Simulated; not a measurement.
# Self-trapping of an added electron in SiS2 (Ibam), part 2 of 2

Question: is an added electron in SiS2 (Ibam) a free carrier or a small polaron? The trial puts it on one Si atom. The model is a cell of 216 host atoms; several levels of theory are compared, with their cost.

Plane-wave PAW DFT, HSE06; relaxation of all atoms of a supercell at fixed charge in a uniform background.

So far. Step 2 (Relaxation with the electron, HSE06): The sizes of the moments in the atoms' spheres add to about 0.3 μB, shared by more than 30 atoms in effect: the carrier has spread out.

In doubt: a hybrid run on one k-point (step 4), which bears on gaps, levels and energies; the hybrid run may have settled on a false gap or state (in some of the runs), so the values of those runs are not to be relied on.

### Step 4. States in the gap, HSE06

Level of this step: plane-wave PAW DFT, HSE06; single point of a supercell at fixed charge in a uniform background.

A single point on the relaxed atoms asks for the levels and how far each is spread.

File qm1_M1_trap.hyb/input.yaml:

```yaml
crystal:
  checkpoint: "../qm1_M1_trap.hrelax.run"
  host: checkpoint
total_charge: -1
basis:
  ecutwfc: 420
  xc_grid: 2
hamiltonian:
  xc: hse06
kpoints:
  mp_grid: { grid: [1, 1, 1] }
magnetization:
  spin_polarized: true
  initial_magnetization: 1
  spin_locking: { lock_magnetization: hard }
scf:
  occupations: { method: fixed }
  max_iter: 80
output:
  forces: true
  charged_corrections:
    epsilon: [2.53, 2.6, 4.04]
    static_epsilon: [2.64, 2.72, 6.35]
    defect_position: [0.416667, 0.5625, 0.666667]
  eigenvalues: true
  eigenstates: { localisation: true }
  efg: {}
checkpoint:
  read: "../qm1_M1_trap.hrelax.run"
  write: "../qm1_M1_trap.hyb.run"
  compress: false
  write_wavefunctions: true
  write_every: 100000
```

Run with:

```bash
> dft run input.yaml --threads 32 --pin off --max-ram 131891MiB --backend cuda --events-out ev --progress --plain --runs-dir out
```

Numbers of over 12 decimals in the logs are rounded to 6 here.

The log of the run:

```text
[...]
crystal.checkpoint: the structure is that of <dir>, a `relax` run, at its step 8: its result, under hse06 at a charge of -1 e; 216 atoms read, 1 with a starting moment; crystal.structure_sha256 for this input is
[...]
device memory: the entry about to start is reckoned to put 35.4 GiB on a device that reports 182.5 GiB free
GPU FFT provider: cuFFT
GPU libraries: cuBLAS 13.8.1, cuFFT 12.4.0, cuSOLVER 12.3.2
GPU matrix products: emulated (plane waves: as basis.precision tells), large ones in fixed point in workspaces of 1.00 GiB
Crystal: 216 atoms, lattice volume = 7127.111 Å³
Basis set: ecut = 420 eV, 139233 PW (Γ), exchange–correlation on 288×384×288 points (8 copies of the dense FFT grid, shifted against one another)
Bands: 793, of which v1, the nominal top of the filled ones, is band 577 counted from 1 (576 counted from 0)
Symmetry: 1 space group operations
[...]
k-points: 1
[...]
Stability of the state it starts from, as read at its close in the collinear treatment: not read, because the functional holds exact exchange (a hybrid, or Hartree-Fock), whose exchange loop this test does not read (fock_operator); its run was given moments
[...]
GPU buffer pool allocated for 3981312 grid points (all kernels)
GPU transforms: local potential and band sums: pruned to the plane-wave sphere, on 144×192×144
[...]
Frozen-core exchange: fock
[...]
SCF iter   2: F=-175936.086034 eV  HF=-175936.086034 eV  |Δ(HF+E_count)|=   3.49e-9  Δρ=1.79e-7 (↑1.79e-7 ↓1.67e-7)  dr2=6.34e-9  dr2_m=2.13e-10  M=1.000 μB ∫|m|=1.159 μB sched 2.14e-12)  Hψ=3998
SCF 1 converged in 2 iterations: F = -175936.086034 eV  dr2 = 6.34e-9
[...]
hybrid outer 1: dexx = +4.702e-10 eV, tail = 1.39e-8 eV
[...]
SCF 2 converged in 4 iterations: F = -175936.086034 eV  dr2 = 1.33e-9
  Residual-converged pass: ⟨swp⟩=3.0  Hψ=3101  notcnv=0  max |occ|·‖R‖ = 2.6e-7 eV (tolerance 2.7e-7 eV)  dr2=1.39e-9  dr2_m=1.39e-11  dr2_onsite=5.42e-12  max |Δocc| = 0.0e0
[...]
WARN: the filled states extend beyond the cell (their overlap across the Brillouin zone is 0.000, against 0 in a metal and nearly 1 for localised states). With one k-point a hybrid's gap, moments and forces can then be wrong. [...]
this state was not tested for a lower state beside it, because the functional holds exact exchange (a hybrid, or Hartree-Fock), whose exchange loop this test does not read (fock_operator); [...]
[...]
Magnetization: 1.0000 μB (577.0000 up, 576.0000 down)
Absolute magnetization: 1.1602 μB (∫|ρ↑−ρ↓|, with the PAW one-centre terms)
[...]
Per-site moments (μB) at R_I (Å): [(0.00271231, 0.880099), (0.00221112, 0.879616), (0.000150917, 0.879722), [... 6 left out ...]
Free energy (F): -175936.086034 eV
[...]
Internal energy: -175936.086034 eV  (E = F + TS)
E sigma→0 (E₀):  -175936.086034 eV
Fermi energy:    4.102913 (↑ 4.102913, ↓ -0.249322) eV
[...]
--- Forces (eV/Å), atoms counted from 1 ---
  atom   1  Si    -0.00065499    -0.00414760    -0.00150410
  atom   2  Si    -0.00264749    -0.00407226    -0.01333492
  [... 4 atoms left out ...]
  [... 210 more lines of this table ...]
  max |Σ_I F_I| component: 8.41e-7 eV/Å
--- PAW observables at the nuclei: V_zz in 10²¹ V/m², potentials from the cell's mean, atoms counted from 1 ---
  [...]
F Makov-Payne    = n/a  (the rows are of the electrons' constant alone; dft place-levels tells what screens the charge)
[...]
--- Band table (eV) ---
[...]
```

Elapsed: 76 s, on 1 × NVIDIA GB200 with 32 threads of Arm Neoverse V2, shared host; peak memory 8.7 GiB; 11 min of CPU time.

Reading the cycles: dr2 is the Hartree energy of the density residual (eV), the measure of convergence; HF is the Harris–Foulkes estimate of the energy, which meets the free energy F at convergence.

States next to the filling edge at the first k-point, on the run's own zero (eigenstates.tsv). The participation number counts the atoms that a state is spread over, of 216; bands count from 0.

```csv
spin,band,energy (eV),occupation,participation,largest share on,share
down,570,-0.316,1.00,102.1,S30,0.01
down,571,-0.315,1.00,102.6,S48,0.01
down,572,-0.255,1.00,101.0,S63,0.02
down,573,-0.254,1.00,96.6,S64,0.02
down,574,-0.252,1.00,96.0,S21,0.02
down,575,-0.249,1.00,101.2,S34,0.02
down,576,4.154,0.00,204.1,S189,0.01
down,577,4.158,0.00,203.7,S198,0.01
down,578,4.277,0.00,186.0,S156,0.01
down,579,4.278,0.00,186.7,S204,0.01
down,580,4.332,0.00,174.5,S64,0.01
up,571,-0.316,1.00,102.6,S48,0.01
up,572,-0.255,1.00,101.0,S63,0.02
up,573,-0.255,1.00,96.7,S64,0.02
up,574,-0.253,1.00,96.1,S21,0.02
up,575,-0.250,1.00,101.1,S34,0.02
up,576,4.103,1.00,203.8,S189,0.01
up,577,4.155,0.00,203.8,S198,0.01
up,578,4.253,0.00,168.6,S149,0.01
up,579,4.254,0.00,173.0,S180,0.01
up,580,4.303,0.00,157.0,S51,0.01
up,581,4.304,0.00,155.1,S82,0.01
```

Under HSE06 at the zone centre alone, the highest filled state is spin up, spread over 204 of 216 atoms, and the lowest empty one, 0.05 eV above it, is spin down, spread over 204 of 216 atoms.

Uncorrected and at zero smearing, the relaxed cell and the carrier in the undistorted cell agree within 0.02 eV.

No level is given here: the program refused to align this charged cell with the host.

### Step 5. Relaxing again with PBE

The relaxed structure is now handed to a plain semilocal functional and relaxed again, to see what is left without exact exchange or U. The start is the structure of HSE06, where the carrier had already spread, so this step is a weak test of trapping.

File qm1_M1_trap.semirelax/input.yaml:

```yaml
crystal:
  checkpoint: "../qm1_M1_trap.hrelax.run"
  host: checkpoint
total_charge: -1
basis:
  ecutwfc: 420
  xc_grid: 2
hamiltonian:
  xc: pbe
kpoints:
  mp_grid: { grid: [1, 1, 1] }
magnetization:
  spin_polarized: true
  initial_magnetization: 1
  spin_locking: { lock_magnetization: hard }
scf:
  occupations: { method: fermi_dirac, width: 0.01 }
  max_iter: 80
output:
  forces: true
  charged_corrections:
    epsilon: [2.53, 2.6, 4.04]
    static_epsilon: [2.64, 2.72, 6.35]
    defect_position: [0.416667, 0.5625, 0.666667]
relax:
  f_tol: 0.02
  max_steps: 60
  escape_saddle: false
checkpoint:
  read: "../qm1_M1_trap.hrelax.run"
  write: "../qm1_M1_trap.semirelax.run"
  compress: false
  write_wavefunctions: true
  write_every: 100000
```

It took 16 s on 1 × NVIDIA GB200 with 32 threads; peak memory 9 GiB; 65 s of CPU time.

The relaxation took 3 steps and gained 0.64 eV, a gain that holds the host's own adjustment to the other functional too.

From the single point at the end of this step. The sizes of the moments in the atoms' spheres add to about 0.4 μB, shared by more than 30 atoms in effect: the carrier has spread out.

No level is given here: the program refused to align this charged cell with the host.

### Step 6. All levels of theory side by side

```csv
level of theory,atoms,atoms that share the moment,localised,time for the trial state
HSE06 †,relaxed,more than 30,no,8.7 min
PBE,relaxed,more than 30,no,29 s
```

† Here the hybrid relaxation or its single point carries a warning about the state that it reached (a narrow gap in its semilocal warm-up or between frontier levels), so a lower state with the carrier may exist.

### Step 7. Summary of results

| Property | Result |
| --- | --- |
| carrier localised (PBE) | no |
| state found, lowest state in doubt (HSE06) | spread out |

**Reading.** With HSE06 the electron did not stay localised from this start: it is shared by more than 30 of the 216 atoms in effect. The hybrid relaxation or its single point carries a warning about the state that it reached (a narrow gap in its semilocal warm-up or between frontier levels), so a lower state with the carrier may exist; the numbers describe the state found. It spreads at every relaxed level of theory in the table. Semilocal functionals favour spread carriers, so their answer alone decides nothing. A relaxation step took 56 s with HSE06 and 5.2 s with PBE. The point with the carrier in the undistorted cell ran without the search for lower states. One trial site was relaxed, so another site or form can lie lower. What this leaves open: no wide search over starts, one cell size, no temperature.

[Logs are printed without paths, hosts, clocks, repeated set-up lines and the standing remarks that a program may print on its own settings, such as how far it seeks lower states.]

[Hosts, paths, dates, database ids (printed as entryN), source tags and the programs' standing remarks are cut or masked in the printed files.]

[For some hosts the program warned that the k-mesh of the response run may be too coarse for force constants and the static dielectric constant; such warnings are not shown here.]
